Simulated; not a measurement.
# Static equation of state of glassy CaAl2SiO6 (130 atoms)

Density of this cell: 2.74 g/cm³. The cell holds 130 atoms: 26 Al, 13 Ca, 78 O and 13 Si. Cell: a = 11.866 Å, b = 11.958 Å, c = 12.110 Å, α = 88.5°, β = 92.2°, γ = 90.1°. The starting structure: 130 atoms (26 Al, 13 Ca, 78 O, 13 Si) placed at random at 2.9 g/cm³, melted at 4500 K for 20 ps at fixed volume with the Morse and Coulomb pair potential with partial charges (Pedone, Malavasi, Menziani, Cormack and Segre, J. Phys. Chem. B 110, 11780 (2006)). Quenched from 4500 K to 300 K at 20 K/ps and fixed volume, held 5 ps.

Calculated with an electronic-structure code: Kohn-Sham DFT, PBE, PAW (set soft_2), plane waves; cutoff 420 eV, Γ point, fixed occupations. Cell and atoms were relaxed first, to V0 = 13.203 Å³ an atom at a residual P0 = -0.004 GPa. The cell was then scaled evenly, and the atoms were relaxed at each volume.

| volume (Å³/atom) | pressure (GPa) |
| --- | --- |
| 11.883 | ? |
| 12.411 | 4.605 |
| 12.807 | 2.334 |
| 13.599 | -1.598 |
| 13.995 | -3.246 |

Task: Fit the third-order Birch–Murnaghan equation to the rows given and extrapolate to the withheld row.

Worked fit:

Take the Eulerian strain f = ½[(V0/V)^(2/3) − 1] and the normalised pressure F = (P − P0) / [3f(1 + 2f)^(5/2)]. The third-order Birch–Murnaghan equation is then the line F = B0 + (3/2)B0(B′ − 4) f, so u = f and v = F.

```
      u = f  v = F (GPa)
  0.0210565      65.8132
  0.0102571      72.2189
-0.00975637      57.1855
 -0.0190504      62.5111
```

With n = 4: mean u = 6.2672e-4, mean v = 64.4322, Σ(u − ū)² = 0.0010051, Σ(u − ū)(v − v̄) = 0.21625. Slope b = 0.21625 / 0.0010051 = 215.15; intercept a = v̄ − b ū = 64.297.

So B0 = a = 64.3 GPa and B′ = 4 + 2b/(3a) = 6.23. At the withheld volume f = 0.03638, F = a + b f = 72.13 GPa, and P = P0 + 3f(1 + 2f)^(5/2) F.

Prediction at 11.883: 9.379 GPa. The run gave 7.758 GPa, so the fit is high by 1.6 GPa (21 % of the value).

The series isn't one smooth equation of state: even a line fitted to all rows, the withheld one included, misses F by up to 12.0 %, the count of bonds changes along the series and an atom moves over 0.5 Å in some relaxation. B0 and B′ are then only the numbers of this fit, not moduli of the material. Among the rows given, the largest miss of the fit is at 12.411, by 0.21 GPa (1.9 % of the range of the table).

Limits: Static cells at zero temperature; the cell shape is held. The program notes that the SCF threshold of these relaxations is loose for the stress. The quench rate of 20 K/ps is many orders above laboratory rates, so the cell is likely richer in defects and strain than a real sample. The network of bonds at the start is that of the classical potential that made the cell, and needn't be the one that DFT or experiment would give. Only the Γ point is sampled, in a cell whose shortest periodic width is 12 Å.

Measured cost of this study's runs, whether or not they are used above (PBE, CaAl2SiO6, 130 atoms, k-mesh 1×1×1, cutoff 420 eV), all on 4 threads of Arm Neoverse V2, shared host:

| run | runs | wall time |
| --- | --- | --- |
| SCF and DOS | 1 | 35 s |
| relaxation of atoms | 5 | 3.9 to 8.1 min each |

[Logs are printed without paths, hosts, clocks, repeated set-up lines and the standing remarks that a program may print on its own settings, such as how far it seeks lower states.]

[Hosts, paths, dates, database ids (printed as entryN), source tags and the programs' standing remarks are cut or masked in the printed files.]
